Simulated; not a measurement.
# FeNi3: parallel and opposed starts

Wanted: the moments of FeNi3 and the energy of each order that was tried.

Main program and level: unnamed code; PBE; plane-wave spin-polarised DFT, collinear, default PAW files, self-consistent single point.

Most raw output is cut from this account.

## (1) The structure

It takes space group Fm-3m (No. 225, cubic). The conventional cell has a = 5.581 Å, b = 5.581 Å, c = 5.581 Å, α = 90.00°, β = 90.00°, γ = 90.00°. Nearest to Fe lie 8 Ni at 2.42 Å. Nearest to Ni lie 4 Fe at 2.42 Å and 4 Ni at 2.42 Å. Nearest to Ni lie 8 Ni at 2.42 Å. Farther neighbours are not listed.

## (2) Start 1: ferro ++++

The first start has every moment pointing the same way.

input.yaml reads:

```yaml
crystal:
  lattice:
    - [0.0, 2.79036987, 2.79036987]
    - [2.79036987, 0.0, 2.79036987]
    - [2.79036987, 2.79036987, 0.0]
  atoms:
    - { symbol: Fe, position: [0.0, 0.0, 0.0], spin: 2.8 }
    - { symbol: Ni, position: [0.75, 0.75, 0.75], spin: 1.0 }
    - { symbol: Ni, position: [0.25, 0.25, 0.25], spin: 1.0 }
    - { symbol: Ni, position: [0.5, 0.5, 0.5], spin: 1.0 }
magnetization:
  spin_polarized: true
kpoints:
  mp_grid: { grid: [14, 14, 14] }
hamiltonian:
  xc: pbe
scf:
  occupations: { method: fermi_dirac, width: 0.15 }
  lower_state_search: "off"
checkpoint:
  write: ground.run
  compress: false
  write_wavefunctions: false
  write_every: 100000
output:
  write_density: true
  write_potential: true
  elf: true
  volumetric_format: npy
```

Started as:

```sh
dft run input.yaml --threads 2 --pin off --max-ram 5120MiB --backend cpu --events-out ev --progress --plain --runs-dir out
```

Wall time 20 s (2 threads of Arm Neoverse V1, shared host); peak memory 0.54 GiB; 40 s of CPU time.

Site moment by atom:

```
atom  site moment (μB)
 Fe1              2.76
 Ni2              0.67
 Ni3              0.67
 Ni4              0.37
```

The run ends ferromagnetic, with moments up to 2.76 μB.

Spin density in the ac plane of the conventional cell at fractional y = 0.000, with atoms of Fe and Ni within 0.2 Å of it.

Values in e/Å³, 15 rows by 15 columns, each cell a mean:
```
3.7 1.2 0.2 0.0 0.0 0.0 0.2 0.7 0.4 0.0 0.0 0.0 0.1 0.6 2.6
0.8 0.3 0.1 0.0 0.0 0.0 0.0 0.1 0.0 0.0 0.0 0.0 0.0 0.1 0.6
0.1 0.0 0.0 0.0 0.0 0.0 0.0 0.0 0.0 0.0 0.0 0.0 0.0 0.0 0.1
0.0 0.0 0.0 0.0 0.0 0.0 0.0 0.0 0.0 0.0 0.0 0.0 0.0 0.0 0.0
0.0 0.0 0.0 0.0 0.0 0.0 0.0 0.1 0.1 0.0 0.0 0.0 0.0 0.0 0.0
0.1 0.0 0.0 0.0 0.0 0.1 0.3 0.8 0.5 0.1 0.0 0.0 0.0 0.0 0.0
0.6 0.2 0.0 0.0 0.0 0.2 1.3 3.6 2.3 0.5 0.1 0.0 0.0 0.0 0.4
1.1 0.2 0.0 0.0 0.0 0.3 1.9 5.6 3.6 0.8 0.1 0.0 0.0 0.1 0.7
0.3 0.1 0.0 0.0 0.0 0.1 0.7 1.9 1.3 0.3 0.0 0.0 0.0 0.0 0.2
0.0 0.0 0.0 0.0 0.0 0.0 0.1 0.3 0.2 0.1 0.0 0.0 0.0 0.0 0.0
0.0 0.0 0.0 0.0 0.0 0.0 0.0 0.0 0.0 0.0 0.0 0.0 0.0 0.0 0.0
0.0 0.0 0.0 0.0 0.0 0.0 0.0 0.0 0.0 0.0 0.0 0.0 0.0 0.0 0.0
0.3 0.1 0.0 0.0 0.0 0.0 0.0 0.0 0.0 0.0 0.0 0.0 0.0 0.1 0.2
1.8 0.6 0.1 0.0 0.0 0.0 0.1 0.2 0.2 0.0 0.0 0.0 0.0 0.3 1.2
5.3 1.8 0.3 0.0 0.0 0.0 0.3 1.1 0.6 0.1 0.0 0.0 0.1 0.8 3.7
```
Columns run along a (5.6 Å), rows up along c (5.6 Å), edges of the conventional cell, whose origin can differ from the input's. Atoms in or near the plane, at fractional coordinates: Fe at (0.00, 0.00), Fe at (0.50, 0.50), Ni at (0.50, 0.00), Ni at (0.00, 0.50).

Valence density in the ac plane of the conventional cell at fractional y = 0.000, with atoms of Fe and Ni within 0.2 Å of it. It is the smooth field of the valence electrons, not physical close to the nuclei.

Ten steps, logarithmic in the rise over the least value, from '0' (0 e/Å³) to '9' (43 e/Å³), each cell a mean:
```
851002697300047
420000243100014
000000000000000
000000000000000
000000000000000
420000243100013
851001587300037
962002698400049
741001465200026
210000121000002
000000000000000
000000000000000
210000121000001
641001465200025
862002798400048
```
Columns run along a (5.6 Å), rows up along c (5.6 Å), edges of the conventional cell, whose origin can differ from the input's. Atoms in or near the plane, at fractional coordinates: Fe at (0.00, 0.00), Fe at (0.50, 0.50), Ni at (0.50, 0.00), Ni at (0.00, 0.50).

ELF in the ac plane of the conventional cell at fractional y = 0.000, with atoms of Fe and Ni within 0.2 Å of it. It is the smooth field of the valence electrons, not physical close to the nuclei.

Ten even steps from '0' (0.16) to '9' (0.82), each cell a mean:
```
840110254101027
210110011012102
001221000112210
112112111221221
001221000122110
100110122012101
520100486201014
630100598201015
310110354101002
001220000012100
112122100121211
012212111121211
001221000012100
520110132001014
950010365101028
```
Columns run along a (5.6 Å), rows up along c (5.6 Å), edges of the conventional cell, whose origin can differ from the input's. Atoms in or near the plane, at fractional coordinates: Fe at (0.00, 0.00), Fe at (0.50, 0.50), Ni at (0.50, 0.00), Ni at (0.00, 0.50).

## (3) Start 2: antiferro q=(0,0,1/2) +−+−−++−

Wavevectors q are in fractions of the reciprocal vectors of the first cell as typed.

Now an order with opposed moments, at the same cutoff and smearing.

The cell is doubled to 8 atoms to hold this order.

input.yaml, the sections that differ from step 2:

```yaml
crystal:
  lattice:
    - [0.0, 2.79036987, 2.79036987]
    - [2.79036987, 0.0, 2.79036987]
    - [5.58073974, 5.58073974, 0.0]
  atoms:
    - { symbol: Fe, position: [0.0, 0.0, 0.0], spin: 2.8 }
    - { symbol: Fe, position: [0.0, 0.0, 0.5], spin: -2.8 }
    - { symbol: Ni, position: [0.75, 0.75, 0.375], spin: 1.0 }
    - { symbol: Ni, position: [0.75, 0.75, 0.875], spin: -1.0 }
    - { symbol: Ni, position: [0.25, 0.25, 0.125], spin: -1.0 }
    - { symbol: Ni, position: [0.25, 0.25, 0.625], spin: 1.0 }
    - { symbol: Ni, position: [0.5, 0.5, 0.25], spin: 1.0 }
    - { symbol: Ni, position: [0.5, 0.5, 0.75], spin: -1.0 }
kpoints:
  mp_grid: { grid: [14, 14, 7] }
# magnetization, hamiltonian, scf, checkpoint: as in step 2
# output: removed
```

Elapsed: 2.3 min, on 2 threads; peak memory 1.4 GiB.

Site moment by atom:

```
atom  site moment (μB)
 Fe1              2.73
 Fe2             -2.73
 Ni3             -0.20
 Ni4              0.20
 Ni5              0.20
 Ni6             -0.20
 Ni7              0.00
 Ni8              0.00
```

The run ends antiferromagnetic, with moments up to 2.73 μB; some typed moments turned over, 34.4 meV an atom above the first run in free energy.

## (4) Run 3 (antiferro q=(0,0,1/2) +−+−+−+−)

A self-consistent run from these starting moments shows which magnetic state they lead to.

This order needs a doubled cell of 8 atoms.

Changes to input.yaml since step 3:

```diff
@@ -10,4 +10,4 @@
     - { symbol: Ni, position: [0.75, 0.75, 0.875], spin: -1.0 }
-    - { symbol: Ni, position: [0.25, 0.25, 0.125], spin: -1.0 }
-    - { symbol: Ni, position: [0.25, 0.25, 0.625], spin: 1.0 }
+    - { symbol: Ni, position: [0.25, 0.25, 0.125], spin: 1.0 }
+    - { symbol: Ni, position: [0.25, 0.25, 0.625], spin: -1.0 }
     - { symbol: Ni, position: [0.5, 0.5, 0.25], spin: 1.0 }
```

Run time: 2.3 min. Hardware: 2 threads; peak memory 1.4 GiB.

Site moment by atom:

```
atom  site moment (μB)
 Fe1              2.73
 Fe2             -2.73
 Ni3             -0.20
 Ni4              0.20
 Ni5              0.20
 Ni6             -0.20
 Ni7              0.00
 Ni8              0.00
```

The run ends antiferromagnetic, with moments up to 2.73 μB; some typed moments turned over, 34.4 meV an atom above the first run in free energy.

## (5) Start 4: antiferro q=(0,0,1/2) +−+−+−−+

This order needs a doubled cell of 8 atoms.

Changes to input.yaml since step 4:

```diff
@@ -12,4 +12,4 @@
     - { symbol: Ni, position: [0.25, 0.25, 0.625], spin: -1.0 }
-    - { symbol: Ni, position: [0.5, 0.5, 0.25], spin: 1.0 }
-    - { symbol: Ni, position: [0.5, 0.5, 0.75], spin: -1.0 }
+    - { symbol: Ni, position: [0.5, 0.5, 0.25], spin: -1.0 }
+    - { symbol: Ni, position: [0.5, 0.5, 0.75], spin: 1.0 }
 magnetization:
```

Run time: 2.2 min. Hardware: 2 threads; peak memory 1.4 GiB.

The run ends antiferromagnetic, with moments up to 2.73 μB; some typed moments turned over, 34.4 meV an atom above the first run in free energy.

## (6) Start 5: antiferro q=(0,0,1/2) +−−++−+−

The cell is doubled to 8 atoms to hold this order.

input.yaml, the sections that differ from step 5:

```yaml
crystal:
  lattice:
    - [0.0, 2.79036987, 2.79036987]
    - [2.79036987, 0.0, 2.79036987]
    - [5.58073974, 5.58073974, 0.0]
  atoms:
    - { symbol: Fe, position: [0.0, 0.0, 0.0], spin: 2.8 }
    - { symbol: Fe, position: [0.0, 0.0, 0.5], spin: -2.8 }
    - { symbol: Ni, position: [0.75, 0.75, 0.375], spin: -1.0 }
    - { symbol: Ni, position: [0.75, 0.75, 0.875], spin: 1.0 }
    - { symbol: Ni, position: [0.25, 0.25, 0.125], spin: 1.0 }
    - { symbol: Ni, position: [0.25, 0.25, 0.625], spin: -1.0 }
    - { symbol: Ni, position: [0.5, 0.5, 0.25], spin: 1.0 }
    - { symbol: Ni, position: [0.5, 0.5, 0.75], spin: -1.0 }
# magnetization, kpoints, hamiltonian, scf, checkpoint: as in step 5
```

Wall time 2.3 min (2 threads); peak memory 1.4 GiB.

The run ends antiferromagnetic, with moments up to 2.73 μB; some typed moments fell under 0.15 μB, 34.4 meV an atom above the first run in free energy.

## (7) The states side by side

Lowest of the starts tried; no proof of the ground state; «order kept» is no where a typed moment turned over or fell under 0.15 μB. Ranking, by row:

```
                   typed order        final state  order kept  energy over the lowest (meV an atom)  energy (meV a magnetic atom)  largest moment (μB)  net moment (μB a cell)  atoms
                    ferro ++++      ferromagnetic         yes                                     0                             0                2.759                   4.357      4
antiferro q=(0,0,1/2) +-+-+-+-  antiferromagnetic          no                                 34.44                         34.44                2.727                       0      8
antiferro q=(0,0,1/2) +--++-+-  antiferromagnetic          no                                 34.44                         34.44                2.727                       0      8
antiferro q=(0,0,1/2) +-+--++-  antiferromagnetic          no                                 34.44                         34.44                2.727                       0      8
antiferro q=(0,0,1/2) +-+-+--+  antiferromagnetic          no                                 34.44                         34.44                2.727                       0      8
```

## (8) Outcome

| Quantity | Value |
| --- | --- |
| lowest state found | ferromagnetic (typed ferro ++++) |
| largest site moment in that state | 2.76 μB |
| net moment a cell in that state | 4.36 μB |
| next state | antiferromagnetic, 34.4 meV a magnetic atom higher |

Of the runs that finished, the ferromagnetic state from the start «ferro ++++» lies lowest, with moments up to 2.76 μB, 34 meV a magnetic atom below the next, an antiferromagnetic state. 4 of 5 starts lost or turned typed moments, so their energies belong to the state reached, not the one typed.

**Limits.** Only free energies at a smearing of 0.15 eV are compared; with states at the Fermi level the differences shift at zero width. Only the starts of this study were tried, which is no proof of the ground state: further patterns and wavevectors are not in the ranking. The cell is a computed entry of a database, at its computed volume; whether it is the phase that this substance takes at low temperature was not checked, so the results belong to this structure alone. The program's own search for lower states was off in the run that this rests on.

[Logs and program files are shortened in this print: banners, set-up blocks, solver, clock and traceback lines can be left out without a mark of their own.]

[Logs are printed without paths, hosts, clocks, repeated set-up lines and the standing remarks that a program may print on its own settings, such as how far it seeks lower states.]

[Hosts, paths, dates, database ids (printed as entryN), source tags and the programs' standing remarks are cut or masked in the printed files.]

[Where a cell is said to come from a database of computed structures, the database is the Materials Project.]
